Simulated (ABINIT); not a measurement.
# Beyond one shot: PtSe2 (P-3m1), part 2 of 3

How far does self-consistency move the gap of PtSe2 (P-3m1)?

ABINIT 10.8.3; PBE and many-body steps on it, plane waves. Known limits of the many-body steps: not at the basis limit; no spin polarisation; d states lean on the start; no spin-orbit coupling; coarse k mesh.

So far. Step 5 (evGW0, cycle 1): Against G0W0 in ABINIT (3×3×2 mesh, 215 bands, screening to 163.3 eV, Godby-Needs plasmon pole), the gap moves by +0.199 eV. This first cycle still uses the starting levels; it takes the full correction, at all points of the mesh, and its linearised value is 1.540 eV. Step 6 (evGW0, cycle 2): Against the cycle before, the gap moves by −0.149 eV.

### 7. evGW0, cycle 3

Level of this step: evGW0 on PBE, plane waves, norm-conserving pseudopotentials (ABINIT).

The input, run.abi:

```
acell 3*1.0 Angstrom
rprim 
  3.717306547987 0.000000000003 0.000000000000
  -1.858653273996 3.219281904210 0.000000000000
  0.000000000000 0.000000000000 5.820074020000
ntypat 2
znucl 78 34
natom 3
typat 1 2 2
xred 
  0.000000000000 0.000000000000 0.000000000000
  0.666666666667 0.333333333333 0.774611840000
  0.333333333333 0.666666666667 0.225388160000
pp_dirpath "pseudos"
pseudos "Pt.upf, Se.upf"
ecut 48
ngkpt 3 3 2
nshiftk 1
shiftk 0 0 0
kptopt 1
chksymbreak 0
istwfk *1
occopt 1
irdwfk 1
optdriver 4
nband 215
gwcalctyp 10
ecutsigx 48
symsigma 1
nkptgw 6
kptgw 
  0.0000000000 0.0000000000 0.0000000000
  0.3333333333 0.0000000000 0.0000000000
  0.3333333333 0.3333333333 0.0000000000
  0.0000000000 0.0000000000 0.5000000000
  0.3333333333 0.0000000000 0.5000000000
  0.3333333333 0.3333333333 0.5000000000
bdgw 
  25 39
  25 39
  25 39
  25 39
  25 39
  25 39
ecuteps 6
irdscr 1
ppmodel 1
irdqps 1
indata_prefix "in"
outdata_prefix "out"
tmpdata_prefix "tmp"
```

Run with:

```
OMP_NUM_THREADS=1 mpirun -n 8 abinit run.abi > log
```

What it wrote:

```text
.Version 10.8.3 of ABINIT. v10.8.2 released Aug 2026.

 Symmetries : space group P-3 m 1 (#164); Bravais hP (primitive hexag.)
[... echo of the input left out ...]
== DATASET  1 ==================================================================
-   mpi_nproc: 8, omp_nthreads: 1 (-1 if OMP is not activated)

--- !DatasetInfo
iteration_state: {dtset: 1, }
dimensions: {natom: 3, nkpt: 6, mband: 215, nsppol: 1, nspinor: 1, nspden: 1, mpw: 7482, }
cutoff_energies: {ecut:  48.0, pawecutdg:  -1.0, }
[...]
.  kptgw no:  4; Maximum DeltaE = (  -0.006   0.000) for band index:  3
.  kptgw no:  5; Maximum DeltaE = (   0.008  -0.000) for band index:  4
.  kptgw no:  6; Maximum DeltaE = (   0.015  -0.000) for band index:  4

== END DATASET(S) ==============================================================
================================================================================

 -outvars: echo values of variables after computation  --------
           etotal      0.0000000000E+00
            nband         215
             nkpt           6
          spgroup         164
 [... the other variables as echoed above ...]

 Calculation completed.
```

Elapsed: 67 s, on 8 MPI ranks of AMD EPYC 9R45, shared host; peak memory 3.2 GiB; 8.9 min of CPU time.

Numbers from this step:

| Quantity | Value |
| --- | --- |
| quasiparticle gap on the mesh | 1.613 eV |
| gap of the density functional on the mesh | 0.7429 eV |
| k of the valence top | 0, 0, 0 |
| k of the conduction bottom | 0.3333, 0.3333, 0 |
| least direct quasiparticle gap on the computed points | 2.847 eV |

Against the cycle before, the gap moves by +0.023 eV.

### 8. evGW0, cycle 4

run.abi is that of step 7.

What it wrote:

```text
.Version 10.8.3 of ABINIT. v10.8.2 released Aug 2026.

 Symmetries : space group P-3 m 1 (#164); Bravais hP (primitive hexag.)
[... echo of the input left out ...]
== DATASET  1 ==================================================================
-   mpi_nproc: 8, omp_nthreads: 1 (-1 if OMP is not activated)

--- !DatasetInfo
iteration_state: {dtset: 1, }
dimensions: {natom: 3, nkpt: 6, mband: 215, nsppol: 1, nspinor: 1, nspden: 1, mpw: 7482, }
cutoff_energies: {ecut:  48.0, pawecutdg:  -1.0, }
[...]
.  kptgw no:  4; Maximum DeltaE = (   0.001   0.000) for band index:  3
.  kptgw no:  5; Maximum DeltaE = (  -0.001  -0.000) for band index:  4
.  kptgw no:  6; Maximum DeltaE = (  -0.002  -0.000) for band index:  4

== END DATASET(S) ==============================================================
================================================================================

 -outvars: echo values of variables after computation  --------
           etotal      0.0000000000E+00
            nband         215
             nkpt           6
          spgroup         164
 [... the other variables as echoed above ...]

 Calculation completed.
```

Run time: 61 s. Hardware: 8 MPI ranks; peak memory 3.2 GiB.

Numbers from this step:

| Quantity | Value |
| --- | --- |
| quasiparticle gap on the mesh | 1.610 eV |
| gap of the density functional on the mesh | 0.7429 eV |
| k of the valence top | 0, 0, 0 |
| k of the conduction bottom | 0.3333, 0.3333, 0 |
| least direct quasiparticle gap on the computed points | 2.846 eV |

Against the cycle before, the gap moves by −0.003 eV.

### 9. Screening, 3×3×2 mesh, 215 bands, screening to 163.3 eV

This step: RPA screening on PBE, plane waves, norm-conserving pseudopotentials.

The input, run.abi:

```
acell 3*1.0 Angstrom
rprim 
  3.717306547987 0.000000000003 0.000000000000
  -1.858653273996 3.219281904210 0.000000000000
  0.000000000000 0.000000000000 5.820074020000
ntypat 2
znucl 78 34
natom 3
typat 1 2 2
xred 
  0.000000000000 0.000000000000 0.000000000000
  0.666666666667 0.333333333333 0.774611840000
  0.333333333333 0.666666666667 0.225388160000
pp_dirpath "pseudos"
pseudos "Pt.upf, Se.upf"
ecut 48
ngkpt 3 3 2
nshiftk 1
shiftk 0 0 0
kptopt 1
chksymbreak 0
istwfk *1
occopt 1
irdwfk 1
optdriver 3
nband 215
ecuteps 6
inclvkb 2
awtr 1
symchi 1
gwcalctyp 10
mbpt_sciss 0.883 eV
nqptdm 1
qptdm 
  0 0 0
indata_prefix "in"
outdata_prefix "out"
tmpdata_prefix "tmp"
```

What it wrote:

```text
.Version 10.8.3 of ABINIT. v10.8.2 released Aug 2026.

 Symmetries : space group P-3 m 1 (#164); Bravais hP (primitive hexag.)
[... echo of the input left out ...]
== DATASET  1 ==================================================================
-   mpi_nproc: 8, omp_nthreads: 1 (-1 if OMP is not activated)

--- !DatasetInfo
iteration_state: {dtset: 1, }
dimensions: {natom: 3, nkpt: 6, mband: 215, nsppol: 1, nspinor: 1, nspden: 1, mpw: 7482, }
cutoff_energies: {ecut:  48.0, pawecutdg:  -1.0, }
electrons: {nelect:   6.60000000E+01, charge:   0.00000000E+00, occopt:   1.00000000E+00, tsmear:   1.00000000E-02, }

 SCREENING: Calculation of the susceptibility and dielectric matrices

 Based on a program developped by R.W. Godby, V. Olevano, G. Onida, and L. Reining.
 Incorporated in ABINIT by V. Olevano, G.-M. Rignanese, and M. Torrent.
.Using double precision arithmetic ; gwpc =  8

[... cell and pseudopotentials left out ...]
--------------------------------------------------------------------------------

 ==== K-mesh for the wavefunctions ====
 Number of points in the irreducible wedge :     6
[... list of points left out ...]
 Together with 12 symmetry operations and time-reversal symmetry
 yields    18 points in the full Brillouin Zone.

 ==== Q-mesh for the screening function ====
 Number of points in the irreducible wedge :     6
[... list of points left out ...]
 Together with 12 symmetry operations and time-reversal symmetry
 yields    18 points in the full Brillouin Zone.

 setmesh: FFT mesh size selected  =    25x   25x   48
          total number of points  =        30000

 vcoul_init : cutoff-mode = AUXILIARY_FUNCTION
 q-points for optical limit:   1
     1)      0.000010    0.000020    0.000030

 Dielectric matrix will be calculated only for some
 selected q points provided by the user through the input variables
 nqptdm and qptdm

- screening: taking advantage of time-reversal symmetry
- Maximum band index for partially occupied states nbvw = 33
- Remaining bands to be divided among processors   nbcw = 182
- Number of bands treated by each node ~22

 rdqps: reading QP wavefunctions of the previous step
        looking for file in_QPS
 file not found, 1st iteration initialized with KS eigenelements

 screening : performing a first self-consistency
 update of the energies in W by a scissor operator
 applying a scissor operator of [eV] :   0.883

 Number of electrons calculated from density =   66.0000; Expected =   66.0000
 average of density, n =  0.140421
 r_s =    1.1935
 omega_plasma =   36.1469 [eV]

 calculating chi0 at frequencies [eV] :
  1    0.000000E+00    0.000000E+00
  2    0.000000E+00    3.614692E+01

--------------------------------------------------------------------------------
  q-point number  1        q = ( 0.000000, 0.000000, 0.000000) [r.l.u.]
--------------------------------------------------------------------------------
[... chi0 elements left out ...]
 For q-point:  0.000010 0.000020 0.000030
  dielectric constant =   9.0215
  dielectric constant without local fields =  10.9695

  Average fulfillment of the sum rule on Im[epsilon] for q-point    1 :     55.31  [%]
[... wings left out ...]
== END DATASET(S) ==============================================================
================================================================================

 -outvars: echo values of variables after computation  --------
           etotal      0.0000000000E+00
            nband         215
             nkpt           6
          spgroup         164
 [... the other variables as echoed above ...]

 Calculation completed.
```

Run time: 11 s. Hardware: 8 MPI ranks; peak memory 2.3 GiB.

Numbers from this step:

- ε∞ with local fields, on this mesh, along the program's q direction: 9.021
- the same without local fields: 10.97
- plasma frequency: 36.15 eV
- plane waves in the screening matrix: 313

This screening uses the functional's bands under a rigid shift, the mean opening of the cycle before.

### 10. Screening, 3×3×2 mesh, 215 bands, screening to 163.3 eV

This step: RPA screening on PBE from quasiparticle energies, plane waves, norm-conserving pseudopotentials.

Edit run.abi of step 9 so:

```diff
@@ -30,7 +30,11 @@
 symchi 1
+irdqps 1
 gwcalctyp 10
-mbpt_sciss 0.883 eV
-nqptdm 1
+nqptdm 5
 qptdm 
-  0 0 0
+  0.3333333333 0.0000000000 0.0000000000
+  0.3333333333 0.3333333333 0.0000000000
+  0.0000000000 0.0000000000 0.5000000000
+  0.3333333333 0.0000000000 0.5000000000
+  0.3333333333 0.3333333333 0.5000000000
 indata_prefix "in"
```

The input, mrgscr.stdin:

```
2
merged
q0_SCR
out_SCR
1
```

Run with:

```
OMP_NUM_THREADS=1 mpirun -n 8 abinit run.abi > log; mrgscr < mrgscr.stdin
```

What it wrote:

```text
.Version 10.8.3 of ABINIT. v10.8.2 released Aug 2026.

 Symmetries : space group P-3 m 1 (#164); Bravais hP (primitive hexag.)
[... echo of the input left out ...]
== DATASET  1 ==================================================================
-   mpi_nproc: 8, omp_nthreads: 1 (-1 if OMP is not activated)

--- !DatasetInfo
iteration_state: {dtset: 1, }
dimensions: {natom: 3, nkpt: 6, mband: 215, nsppol: 1, nspinor: 1, nspden: 1, mpw: 7482, }
cutoff_energies: {ecut:  48.0, pawecutdg:  -1.0, }
[...]
q-point number  1        q = ( 0.333333, 0.000000, 0.000000) [r.l.u.]
--------------------------------------------------------------------------------
[... chi0 elements left out ...]
  Average fulfillment of the sum rule on Im[epsilon] for q-point    2 :     57.85  [%]

--------------------------------------------------------------------------------
  q-point number  2        q = ( 0.333333, 0.333333, 0.000000) [r.l.u.]
--------------------------------------------------------------------------------
[... chi0 elements left out ...]
  Average fulfillment of the sum rule on Im[epsilon] for q-point    3 :     55.98  [%]

 [... 3 further q-points ...]
```

The job ended after 12 s (8 MPI ranks; peak memory 2.2 GiB).

This step gave:

```yaml
plasma_frequency: 36.15 eV
plane_waves_in_the_screening_matrix: 313
```

This screening reads the quasiparticle levels of the cycle before.

### 11. evGW, cycle 1

This step: evGW on PBE, plane waves, norm-conserving pseudopotentials.

Edit run.abi of step 10 so:

```diff
@@ -24,12 +24,10 @@
 irdwfk 1
-optdriver 3
+optdriver 4
 nband 215
-ecuteps 6
-inclvkb 2
-awtr 1
-symchi 1
-irdqps 1
 gwcalctyp 10
-nqptdm 5
-qptdm 
+ecutsigx 48
+symsigma 1
+nkptgw 6
+kptgw 
+  0.0000000000 0.0000000000 0.0000000000
   0.3333333333 0.0000000000 0.0000000000
@@ -39,2 +37,13 @@
   0.3333333333 0.3333333333 0.5000000000
+bdgw 
+  25 39
+  25 39
+  25 39
+  25 39
+  25 39
+  25 39
+ecuteps 6
+irdscr 1
+ppmodel 1
+irdqps 1
 indata_prefix "in"
```

Run with:

```
OMP_NUM_THREADS=1 mpirun -n 8 abinit run.abi > log
```

What it wrote:

```text
.Version 10.8.3 of ABINIT. v10.8.2 released Aug 2026.

 Symmetries : space group P-3 m 1 (#164); Bravais hP (primitive hexag.)
[... echo of the input left out ...]
== DATASET  1 ==================================================================
-   mpi_nproc: 8, omp_nthreads: 1 (-1 if OMP is not activated)

--- !DatasetInfo
iteration_state: {dtset: 1, }
dimensions: {natom: 3, nkpt: 6, mband: 215, nsppol: 1, nspinor: 1, nspden: 1, mpw: 7482, }
cutoff_energies: {ecut:  48.0, pawecutdg:  -1.0, }
[...]
.  kptgw no:  4; Maximum DeltaE = (  -0.072  -0.000) for band index:  1
.  kptgw no:  5; Maximum DeltaE = (   0.042   0.000) for band index:  5
.  kptgw no:  6; Maximum DeltaE = (   0.070  -0.008) for band index:  7

== END DATASET(S) ==============================================================
================================================================================

 -outvars: echo values of variables after computation  --------
           etotal      0.0000000000E+00
            nband         215
             nkpt           6
          spgroup         164
 [... the other variables as echoed above ...]

 Calculation completed.
```

It took 61 s on 8 MPI ranks; peak memory 3.2 GiB.

This step gave:

| Quantity | Value |
| --- | --- |
| quasiparticle gap on the mesh | 1.700 eV |
| gap of the density functional on the mesh | 0.7429 eV |
| k of the valence top | 0, 0, 0 |
| k of the conduction bottom | 0.3333, 0.3333, 0 |
| least direct quasiparticle gap on the computed points | 2.987 eV |

Against G0W0 in ABINIT (3×3×2 mesh, 215 bands, screening to 163.3 eV, Godby-Needs plasmon pole), the gap moves by +0.160 eV.

### 12. Screening, 3×3×2 mesh, 215 bands, screening to 163.3 eV

This step: RPA screening on PBE, plane waves, norm-conserving pseudopotentials.

The input, run.abi:

```
acell 3*1.0 Angstrom
rprim 
  3.717306547987 0.000000000003 0.000000000000
  -1.858653273996 3.219281904210 0.000000000000
  0.000000000000 0.000000000000 5.820074020000
ntypat 2
znucl 78 34
natom 3
typat 1 2 2
xred 
  0.000000000000 0.000000000000 0.000000000000
  0.666666666667 0.333333333333 0.774611840000
  0.333333333333 0.666666666667 0.225388160000
pp_dirpath "pseudos"
pseudos "Pt.upf, Se.upf"
ecut 48
ngkpt 3 3 2
nshiftk 1
shiftk 0 0 0
kptopt 1
chksymbreak 0
istwfk *1
occopt 1
irdwfk 1
optdriver 3
nband 215
ecuteps 6
inclvkb 2
awtr 1
symchi 1
gwcalctyp 10
mbpt_sciss 1.008 eV
nqptdm 1
qptdm 
  0 0 0
indata_prefix "in"
outdata_prefix "out"
tmpdata_prefix "tmp"
```

What it wrote:

```text
.Version 10.8.3 of ABINIT. v10.8.2 released Aug 2026.

 Symmetries : space group P-3 m 1 (#164); Bravais hP (primitive hexag.)
[... echo of the input left out ...]
== DATASET  1 ==================================================================
-   mpi_nproc: 8, omp_nthreads: 1 (-1 if OMP is not activated)

--- !DatasetInfo
iteration_state: {dtset: 1, }
dimensions: {natom: 3, nkpt: 6, mband: 215, nsppol: 1, nspinor: 1, nspden: 1, mpw: 7482, }
cutoff_energies: {ecut:  48.0, pawecutdg:  -1.0, }
[...]
[... chi0 elements left out ...]
 For q-point:  0.000010 0.000020 0.000030
  dielectric constant =   8.8219
  dielectric constant without local fields =  10.6988

  Average fulfillment of the sum rule on Im[epsilon] for q-point    1 :     55.50  [%]
[... wings left out ...]
== END DATASET(S) ==============================================================
================================================================================

 -outvars: echo values of variables after computation  --------
           etotal      0.0000000000E+00
            nband         215
             nkpt           6
          spgroup         164
 [... the other variables as echoed above ...]

 Calculation completed.
```

The job ended after 11 s (8 MPI ranks; peak memory 2.3 GiB; 90 s of CPU time).

Numbers from this step:

```
ε∞ with local fields, on this mesh, along the program's q direction : 8.822
the same without local fields                                       : 10.70
plasma frequency                                                    : 36.15 eV
plane waves in the screening matrix                                 : 313
```

This screening uses the functional's bands under a rigid shift, the mean opening of the cycle before.

(Part 2 of 3 ends here.)

[Paths, hosts, dates, memory and timing lines, banners, echoed tables and standing remarks are left out of the program output.]

[Logs are printed without paths, hosts, clocks, repeated set-up lines and the standing remarks that a program may print on its own settings, such as how far it seeks lower states.]

[Runs of the session that timed out or met a known fault of the program may be left out.]

[Hosts, paths, dates, database ids (printed as entryN), source tags and the programs' standing remarks are cut or masked in the printed files.]

[G0W0 gaps are taken among the corrected bands and points alone; a level outside them can change the order at an edge.]

[Where the unnamed code stands beside ABINIT at settings called matched, ABINIT's density can come from a denser mesh and the files from another edition; pairs whose starting gaps differed by over 0.03 eV were left out, so agreement reads better than it is.]
